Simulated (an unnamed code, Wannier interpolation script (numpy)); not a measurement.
## CuPd: Hall response under strain

Aim: follow the Hall conductivities of CuPd as the cell is strained.

Program: the unnamed code. Level of theory: PBE, plane waves, spinors with spin–orbit coupling; Wannier interpolation. Results are calculated unless marked as measured.

**1. The starting structure**

Symmetry: R-3m, No. 166, trigonal system. Conventional cell: a = 2.709 Å, b = 2.709 Å, c = 12.657 Å, α = 90.00°, β = 90.00°, γ = 120.00°. Nearest to Cu lie 6 Pd at 2.63 Å and 6 Cu at 2.71 Å. Pd has 6 Cu at 2.63 Å and 6 Pd at 2.71 Å nearest. Farther neighbours are not listed.

The cell is taken from the Materials Project. The cell comes from a database of computed structures and need not be a phase that has been made.

**2. SCF on spinors, the unnamed code**

A spin Hall current needs spin–orbit coupling here, so the states are spinors from the start. The run fixes the density and the energy scale for the windows of the Wannier step. A path through the zone is solved too, as a test for the model.

Contents of input.yaml:

```yaml
crystal:
  lattice:
    - [1.3545766024, 0.7820651661, 4.2189548006]
    - [-1.3545766024, 0.7820651661, 4.2189548006]
    - [0.0, -1.5641303321, 4.2189548006]
  atoms:
    - { symbol: Cu, position: [0.0, 0.0, 0.0] }
    - { symbol: Pd, position: [0.5, 0.5, 0.5] }
kpoints:
  mp_grid: { grid: [9, 9, 9] }
  band_path:
    path:
      - [0.0, 0.0, 0.0]
      - [0.5, 0.5, 0.5]
      - [0.8104254543, 0.1895745457, 0.5]
      - [0.5, -0.1895745457, 0.1895745457]
      - [0.5, 0.0, 0.0]
      - [0.0, 0.0, 0.0]
    npoints: 15
scf:
  occupations: { method: fermi_dirac, width: 0.05 }
  n_extra_bands: 17
  max_iter: 120
hamiltonian:
  xc: pbe
magnetization:
  noncollinear: true
  spin_orbit: true
output:
  write_bands: true
  eigenvalues: true
checkpoint:
  write: ck
```

Started as:

```sh
$ dft run input.yaml --threads 2 --pin off --max-ram 5120MiB --backend cpu --events-out ev --progress --plain --runs-dir out
```

Numbers of over 12 decimals in the logs are rounded to 6 here.

What it wrote:

```text
[...]
k-point 0: bands = [... 33 lower, 16.6711, 17.6339, 17.6339, 17.7969, 17.7969, 18.7810, 18.7810, 24.6509, ... 13 higher]
  k-point 1: bands = [... 33 lower, 16.6852, 16.7310, 16.7310, 17.6258, 17.6258, 20.1434, 20.1434, 24.8133, ... 13 higher]
  k-point 2: bands = [... 33 lower, 16.5152, 16.9332, 16.9332, 17.3932, 17.3932, 21.8849, 21.8849, 25.5336, ... 13 higher]
  k-point 84: bands = [... 33 lower, 16.3544, 16.5890, 16.5890, 17.1534, 17.1534, 17.4930, 17.4930, 31.9977, ... 13 higher]
[key lines of the parts left out:]
SCF converged after 10 iterations
Magnetization: |M| = 0.0000 μB,  M = (+0.0000, +0.0000, +0.0000) μB
Free energy (F): -13600.646739 eV
Fermi energy:    18.182634 eV
```

Run time: 36 s. Hardware: 2 threads of Arm Neoverse N1, shared host; peak memory 0.57 GiB.

Read from the output:

| Item | Value |
| --- | --- |
| Fermi energy | 18.18 eV |

The run, held to time reversal, converged; its Fermi energy lies at 18.18 eV on this program's zero.

**3. The Wannier set**

Hall sums need up to millions of k-points, far too many to solve directly. Wannier functions carry the Hamiltonian from a coarse mesh to any point. States in the frozen window are kept exactly on the mesh, and the wide outer window gives the s and p orbitals states to project on.

Trial orbitals: Cu 4s, Cu 4p, Cu 3d, Pd 5s, Pd 5p and Pd 4d (36 spinor functions). The windows are counted from the Fermi energy of the run before: outer to 44.1 eV above it, frozen to 3.0 eV.

input.yaml, the sections that differ from step 2:

```yaml
kpoints:
  mp_grid: { grid: [9, 9, 9] }
checkpoint:
  read: ck
output:
  wannier:
    kmesh: [6, 6, 6]
    projections:
      - { species: Cu, l: s, shell: 4 }
      - { species: Cu, l: p, shell: 4 }
      - { species: Cu, l: d, shell: 3 }
      - { species: Pd, l: s, shell: 5 }
      - { species: Pd, l: p, shell: 5 }
      - { species: Pd, l: d, shell: 4 }
    seedname: w
    disentanglement: { window: [9.96, 62.26], frozen_window: [9.96, 21.18] }
# crystal, scf, hamiltonian, magnetization: as in step 2
```

What it wrote:

```text
[...]
Cu: the file doesn't list 4p, so it is added from the neutral free atom; the dataset's partial waves leave at most 7.2e-4 of an orbital's norm unspanned inside its sphere
Pd: the file doesn't list 5s, so it is added from the neutral free atom; the dataset's partial waves leave at most 7.1e-5 of an orbital's norm unspanned inside its sphere
[...]
k-point 0: bands = [... 33 lower, 16.6711, 17.6339, 17.6339, 17.7969, 17.7969, 18.7810, 18.7810, 24.6509, ... 13 higher]
  k-point 1: bands = [... 33 lower, 16.6852, 16.7310, 16.7310, 17.6258, 17.6258, 20.1434, 20.1434, 24.8133, ... 13 higher]
  k-point 2: bands = [... 33 lower, 16.5151, 16.9332, 16.9332, 17.3932, 17.3932, 21.8849, 21.8849, 25.5336, ... 13 higher]
  k-point 84: bands = [... 33 lower, 16.3544, 16.5890, 16.5890, 17.1534, 17.1534, 17.4930, 17.4930, 31.9977, ... 13 higher]
[key lines of the parts left out:]
SCF converged after 3 iterations
Magnetization: |M| = 0.0000 μB,  M = (+0.0000, +0.0000, +0.0000) μB
Free energy (F): -13600.646739 eV
Fermi energy:    18.182638 eV
```

Run time: 1.9 min. Hardware: 2 threads; peak memory 1.4 GiB.

The run wrote the overlaps, projections and energies for the next step.

**4. Berry-phase sums**

Now the model is summed over the zone. Several meshes show the convergence; the finer ones use the symmetry of the state to skip equivalent points.

A script picks the subspace from the projections, lowers the spread by a short descent, and takes spin and orbital operators from the orthonormalised projections. Pairs of states closer than 0.02 eV are damped in the spin and orbital sums (the key broadening serves the optics alone). Meshes are rounded to multiples of the Wannier mesh, and the results are averaged over the point group, which imposes its zeros and equalities. The tops of the windows are set anew from the energies on the Wannier mesh. The key l_leaves_out drops the listed p shells from the orbital operator. 

Contents of berry.in:

```
seed = w
model = projections
fermi_energy = 18.18263
temperature = 300
threads = 2
electrons = 21
meshes = 12 12 12  30 30 30  48 48 48
reduce_mesh = true
outer_window = 9.96 60.36
frozen_window = 9.96 21.18
subspace_iterations = 15
spread_steps = 150
start = atomic
l_leaves_out = 2 5  # p shells of the metals
broadening = 0.1
bands_file = bands.tsv
path = 0 0 0  0.5 0.5 0.5  0.81042545 0.18957455 0.5  0.5 -0.18957455 0.18957455  0.5 0 -0  0 0 0
check_window = 1.5
```

Started as:

```sh
$ python berry.py berry.in
```

What it wrote:

```text
Wannier interpolation of Berry-phase quantities

 bands 86, functions 36, k-points 216 (6 6 6), neighbours 8
 states in the outer window: 60 to 68; frozen: 20 to 24
 subspace: Omega_I = 23.0668 A^2 after 15 iterations; least singular value of the projections 4.45e-02; spread descent 62 steps; share on the trial orbitals 0.9917
 total spread 37.5161 A^2
   n      centre (A)                     spread (A^2)
   1    0.0000    0.0000    0.0000     1.3237
   2    0.0000    0.0000    0.0000     1.3237
   3    0.0000    0.0000    0.0000     1.6323
   4    0.0000    0.0000    0.0000     1.6323
   5    0.0000    0.0000    0.0000     1.5293
   6    0.0000    0.0000    0.0000     1.5293
[...]
sums are averaged over 24 operations of the point group (12 with time reversal)
 Fermi level of the model for 21 electrons at 300 K: 18.1623 eV (-20 meV from the typed one)

 bands on the path within 1.5 eV of the Fermi level: miss against the run's own, r.m.s. 4.3 meV, largest 33 meV (768 levels)
 model ready after 63 s

 anomalous Hall conductivity at the Fermi level (S/cm)
   mesh            T = 0: yz          zx          xy    |  T: yz          zx          xy       seconds   points summed
   12   12   12          0.0         0.0         0.0  |         0.0         0.0         0.0       5.0      1728
   30   30   30          0.0         0.0         0.0  |         0.0         0.0         0.0      11.9      4104
   48   48   48          0.0         0.0         0.0  |         0.0         0.0         0.0      38.9     14040
 mesh 12 12 12: spin Hall z:xy x:yz y:zx     461.6     415.7     405.6; orbital     163.8    -236.8     280.5; Nernst   0.000   0.000   0.000
 mesh 30 30 30: spin Hall z:xy x:yz y:zx     937.9     505.7     486.3; orbital     -10.2     -80.2     272.1; Nernst   0.000   0.000   0.000
 mesh 48 48 48: spin Hall z:xy x:yz y:zx     807.4     505.7     489.4; orbital      17.3     -96.0     247.8; Nernst   0.000   0.000   0.000
 largest part removed by the averaging on the shifted mesh 12 12 12 (noise of model and mesh): ahc 0, shc 55, ohc 150

 at the Fermi level, T = 300 K: states below 21.009, density of states 1.009 /eV a cell
[...]
plasma energies xx yy zz (eV):    6.874    6.874    5.851
[...]
spin Hall conductivity ((hbar/e) S/cm); rows current, columns field
   x       -19.0        0.0        0.0
             0.0       19.0      505.7
             0.0     -489.4        0.0
   y         0.0       19.0     -505.7
            19.0        0.0        0.0
           489.4        0.0        0.0
   z         0.0      807.4        0.0
          -807.4        0.0        0.0
             0.0        0.0        0.0
 orbital (atom-centred) Hall conductivity ((hbar/e) S/cm); rows current, columns field
   x         1.1        0.0        0.0
             0.0       -1.1      -96.0
             0.0     -247.8        0.0
   y         0.0       -1.1       96.0
            -1.1        0.0        0.0
           247.8        0.0        0.0
   z         0.0       17.3        0.0
           -17.3        0.0        0.0
             0.0        0.0        0.0
[...]
done after 119 s
```

Elapsed: 2 min, on 2 threads; peak memory 0.98 GiB.

Counting electrons on the dense mesh moves the Fermi energy by -20 meV from the typed one; the mesh and smearing of the self-consistent run and the miss of the model all enter. All sums of the script use the moved value.

The model follows the run's bands within 1.5 eV of the Fermi energy to 4.3 meV r.m.s. and 33 meV at worst, inside the 50 and 400 meV that were set as limits.

On the meshes from coarse to fine the spin Hall component z:xy at 300 K reads 462, 938 and 807 (hbar/e) S/cm. The last step changes it by about 16 %, so the sum is not converged.

T = 300 K, mesh [48, 48, 48]. The spin Hall conductivity by shift of the Fermi energy, zero at the neutral filling; values in (hbar/e) S/cm:

| shift of the Fermi energy (eV) | z:xy | x:yz | y:zx |
| --- | --- | --- | --- |
| -1.50 | 433 | 113 | 106 |
| -1.40 | 646 | 187 | 222 |
| -1.30 | 854 | 448 | 530 |
| -1.20 | 946 | 589 | 697 |
| -1.10 | 685 | 627 | 683 |
| -1.00 | 548 | 765 | 791 |
| -0.90 | 378 | 1005 | 965 |
| -0.80 | 793 | 1238 | 1175 |
| -0.65 | 1320 | 1342 | 1276 |
| -0.55 | 1348 | 1221 | 1178 |
| -0.45 | 1035 | 905 | 883 |
| -0.35 | 1044 | 632 | 623 |
| -0.25 | 925 | 516 | 504 |
| -0.15 | 856 | 499 | 481 |
| -0.05 | 845 | 488 | 472 |
| 0.00 | 807 | 506 | 489 |
| 0.05 | 762 | 546 | 528 |
| 0.15 | 631 | 531 | 513 |
| 0.25 | 443 | 577 | 566 |
| 0.35 | 342 | 415 | 410 |
| 0.45 | 283 | 330 | 328 |
| 0.55 | 240 | 281 | 280 |
| 0.65 | 208 | 234 | 233 |
| 0.80 | 173 | 192 | 192 |
| 0.90 | 154 | 173 | 172 |
| 1.00 | 139 | 154 | 153 |
| 1.10 | 126 | 137 | 137 |
| 1.20 | 115 | 124 | 123 |
| 1.30 | 105 | 112 | 110 |
| 1.40 | 97.1 | 94.6 | 93.1 |
| 1.50 | 90.8 | 75.2 | 73.2 |

**5. SCF on spinors, the unnamed code**

The cell is changed (volume strain +0.030, counted from the unstrained cell), and the chain is run anew.

The cell differs from the one that the last finished run ended in (a 4.500 → 4.544 Å, b 4.500 → 4.544 Å, c 4.500 → 4.544 Å).

input.yaml, the sections that differ from step 3:

```yaml
crystal:
  lattice:
    - [1.36798912, 0.78980889, 4.26072935]
    - [-1.36798912, 0.78980889, 4.26072935]
    - [0.0, -1.57961778, 4.26072935]
  atoms:
    - { symbol: Cu, position: [0.0, 0.0, 0.0] }
    - { symbol: Pd, position: [0.5, 0.5, 0.5] }
kpoints:
  mp_grid: { grid: [9, 9, 9] }
  band_path:
    path:
      - [0.0, 0.0, 0.0]
      - [0.5, 0.5, 0.5]
      - [0.8104254539, 0.1895745461, 0.5]
      - [0.4999999994, -0.1895745451, 0.1895745456]
      - [0.4999999998, 6.0e-10, -4.0e-10]
      - [0.0, 0.0, 0.0]
    npoints: 15
output:
  write_bands: true
  eigenvalues: true
checkpoint:
  write: ck
# scf, hamiltonian, magnetization: as in step 3
```

Started as:

```sh
$ dft run input.yaml --threads 2 --pin off --max-ram 5120MiB --backend cpu --events-out ev --progress --plain --runs-dir out
```

What it wrote:

```text
[...]
Crystal: 2 atoms, lattice volume = 27.621 Å³
Basis set: ecut = 420 eV, 537 PW (Γ), FFT grids on a1−a3, a2−a3, a3
Bands: 54, of which v1, the nominal top of the filled ones, is band 37 counted from 1 (36 counted from 0)
Symmetry: 12 space group operations + 12 with time reversal
[...]
k-points: 85 of 729
[...]
k-point 0: bands = [... 33 lower, 16.0231, 16.9394, 16.9394, 17.1026, 17.1026, 18.1383, 18.1383, 23.7440, ... 13 higher]
  k-point 1: bands = [... 33 lower, 16.0399, 16.0885, 16.0885, 16.9364, 16.9364, 19.4303, 19.4303, 23.9107, ... 13 higher]
  k-point 2: bands = [... 33 lower, 15.8742, 16.2773, 16.2773, 16.7152, 16.7152, 21.1109, 21.1109, 24.6430, ... 13 higher]
  k-point 84: bands = [... 33 lower, 15.7189, 15.9445, 15.9445, 16.4878, 16.4878, 16.8137, 16.8137, 31.0885, ... 13 higher]
[key lines of the parts left out:]
SCF converged after 10 iterations
Magnetization: |M| = 0.0000 μB,  M = (+0.0000, +0.0000, +0.0000) μB
Free energy (F): -13600.658341 eV
Fermi energy:    17.479878 eV
```

Elapsed: 36 s, on 2 threads; peak memory 0.56 GiB.

This step gave:

```yaml
fermi_energy: 17.48 eV
```

The run, held to time reversal, converged; its Fermi energy lies at 17.48 eV on this program's zero.

**6. Wannier functions**

The Wannier step is made anew for this run.

Trial orbitals: Cu 4s, Cu 4p, Cu 3d, Pd 5s, Pd 5p and Pd 4d (36 spinor functions). The windows are counted from the Fermi energy of the run before: outer to 43.2 eV above it, frozen to 3.0 eV.

input.yaml, the sections that differ from step 5:

```yaml
kpoints:
  mp_grid: { grid: [9, 9, 9] }
checkpoint:
  read: ck
output:
  wannier:
    kmesh: [6, 6, 6]
    projections:
      - { species: Cu, l: s, shell: 4 }
      - { species: Cu, l: p, shell: 4 }
      - { species: Cu, l: d, shell: 3 }
      - { species: Pd, l: s, shell: 5 }
      - { species: Pd, l: p, shell: 5 }
      - { species: Pd, l: d, shell: 4 }
    seedname: w
    disentanglement:
      window: [9.48, 60.7]
      frozen_window: [9.48, 20.48]
      conv_tol: 1.0e-07
      mix: 1.0
    minimise: true
    conv_tol: 1.0e-05
    max_iter: 1500
    write_tb: true
# crystal, scf, hamiltonian, magnetization: as in step 5
```

What it wrote:

```text
[...]
Crystal: 2 atoms, lattice volume = 27.621 Å³
Basis set: ecut = 420 eV, 537 PW (Γ), FFT grids on a1−a3, a2−a3, a3
Bands: 54, of which v1, the nominal top of the filled ones, is band 37 counted from 1 (36 counted from 0)
Symmetry: 12 space group operations + 12 with time reversal
[...]
k-points: 85 of 729
[...]
WARN: <dir> 2074 periodic images of 2074 elements of H(R) lie 4.88e-4 to 1.95e-3 Å beyond their element's nearest image, near the 9.77e-4 Å window within which an element is shared among its images; whether they share it moves the interpolated H(k) by 2.3e-2 eV (Frobenius norm, root mean square over the Brillouin zone); at the model's own mesh points H(k) does not change
[key lines of the parts left out:]
SCF converged after 3 iterations
Magnetization: |M| = 0.0000 μB,  M = (+0.0000, +0.0000, +0.0000) μB
Free energy (F): -13600.658341 eV
Fermi energy:    17.479881 eV
```

Elapsed: 2.6 min, on 2 threads; peak memory 1.4 GiB.

Numbers from this step:

* gauge-invariant spread: 22.40 Å²
* total spread: 28.37 Å²
* line searches of the spread: 81
* subspace iterations: 103
* mean miss of frozen states between mesh points: 0.005600 eV

**7. Berry-phase sums**

The script again builds its own model from the overlaps and sums it.

Contents of berry.in:

```
seed = w
model = projections
fermi_energy = 17.47988
temperature = 300
threads = 2
electrons = 21
meshes = 12 12 12  30 30 30  42 42 42
reduce_mesh = true
outer_window = 9.48 58.95
frozen_window = 9.48 20.48
subspace_iterations = 15
spread_steps = 150
start = atomic
l_leaves_out = 2 5  # p shells of the metals
broadening = 0.1
bands_file = bands.tsv
path = 0 0 0  0.5 0.5 0.5  0.81042545 0.18957455 0.5  0.5 -0.18957455 0.18957455  0.5 6e-10 -4e-10  0 0 0
check_window = 1.5
```

Started as:

```sh
$ python berry.py berry.in
```

What it wrote:

```text
Wannier interpolation of Berry-phase quantities

 bands 86, functions 36, k-points 216 (6 6 6), neighbours 8
 states in the outer window: 60 to 68; frozen: 20 to 24
 subspace: Omega_I = 23.2893 A^2 after 15 iterations; least singular value of the projections 4.58e-02; spread descent 62 steps; share on the trial orbitals 0.9918
 total spread 37.9038 A^2
   n      centre (A)                     spread (A^2)
   1    0.0000    0.0000    0.0000     1.3420
   2    0.0000    0.0000    0.0000     1.3420
   3    0.0000    0.0000    0.0000     1.6562
   4    0.0000    0.0000    0.0000     1.6562
   5    0.0000    0.0000    0.0000     1.5483
   6    0.0000    0.0000    0.0000     1.5483
[...]
sums are averaged over 24 operations of the point group (12 with time reversal)
 Fermi level of the model for 21 electrons at 300 K: 17.4606 eV (-19 meV from the typed one)

 bands on the path within 1.5 eV of the Fermi level: miss against the run's own, r.m.s. 3.7 meV, largest 30 meV (868 levels)
 model ready after 62 s

 anomalous Hall conductivity at the Fermi level (S/cm)
   mesh            T = 0: yz          zx          xy    |  T: yz          zx          xy       seconds   points summed
   12   12   12          0.0         0.0         0.0  |         0.0         0.0         0.0       4.9      1728
   30   30   30          0.0         0.0         0.0  |         0.0         0.0         0.0      11.8      4104
   42   42   42          0.0         0.0         0.0  |         0.0         0.0         0.0      25.1      9504
 mesh 12 12 12: spin Hall z:xy x:yz y:zx     486.5     413.1     403.5; orbital     109.9    -250.6     208.4; Nernst   0.000   0.000   0.000
 mesh 30 30 30: spin Hall z:xy x:yz y:zx     947.6     522.8     500.6; orbital     -23.3    -122.9     247.4; Nernst   0.000   0.000   0.000
 mesh 42 42 42: spin Hall z:xy x:yz y:zx     833.6     493.6     475.2; orbital     -14.4    -128.6     199.7; Nernst   0.000   0.000   0.000
 largest part removed by the averaging on the shifted mesh 12 12 12 (noise of model and mesh): ahc 0, shc 48, ohc 138

 at the Fermi level, T = 300 K: states below 21.012, density of states 0.924 /eV a cell
[...]
plasma energies xx yy zz (eV):    5.831    5.831    5.654
[...]
spin Hall conductivity ((hbar/e) S/cm); rows current, columns field
   x       -18.9        0.0        0.0
             0.0       18.9      493.6
             0.0     -475.2        0.0
   y         0.0       18.9     -493.6
            18.9        0.0        0.0
           475.2        0.0        0.0
   z         0.0      833.6        0.0
          -833.6        0.0        0.0
             0.0        0.0        0.0
 orbital (atom-centred) Hall conductivity ((hbar/e) S/cm); rows current, columns field
   x        -5.1        0.0        0.0
             0.0        5.1     -128.6
             0.0     -199.7        0.0
   y         0.0        5.1      128.6
             5.1        0.0        0.0
           199.7        0.0        0.0
   z         0.0      -14.4        0.0
            14.4        0.0        0.0
             0.0        0.0        0.0
[...]
done after 104 s
```

Run time: 1.7 min. Hardware: 2 threads; peak memory 0.98 GiB; 2.5 min of CPU time.

The model follows the run's bands within 1.5 eV of the Fermi energy to 3.7 meV r.m.s. and 30 meV at worst, inside the 50 and 400 meV that were set as limits.

On the meshes from coarse to fine the spin Hall component z:xy at 300 K reads 486, 948 and 834 (hbar/e) S/cm. The last step changes it by about 14 %, so the sum is not converged.

(Part 1 of 2 ends here.)

[Logs and program files are shortened in this print: banners, set-up blocks, solver, clock and traceback lines can be left out without a mark of their own.]

[Logs are printed without paths, hosts, clocks, repeated set-up lines and the standing remarks that a program may print on its own settings, such as how far it seeks lower states.]

[Hosts, paths, dates, database ids (printed as entryN), source tags and the programs' standing remarks are cut or masked in the printed files.]

[Where a cell is said to come from a database of computed structures, the database is the Materials Project.]

[Lattice constants of own cells that a recipe calls measured were typed without a cited source.]
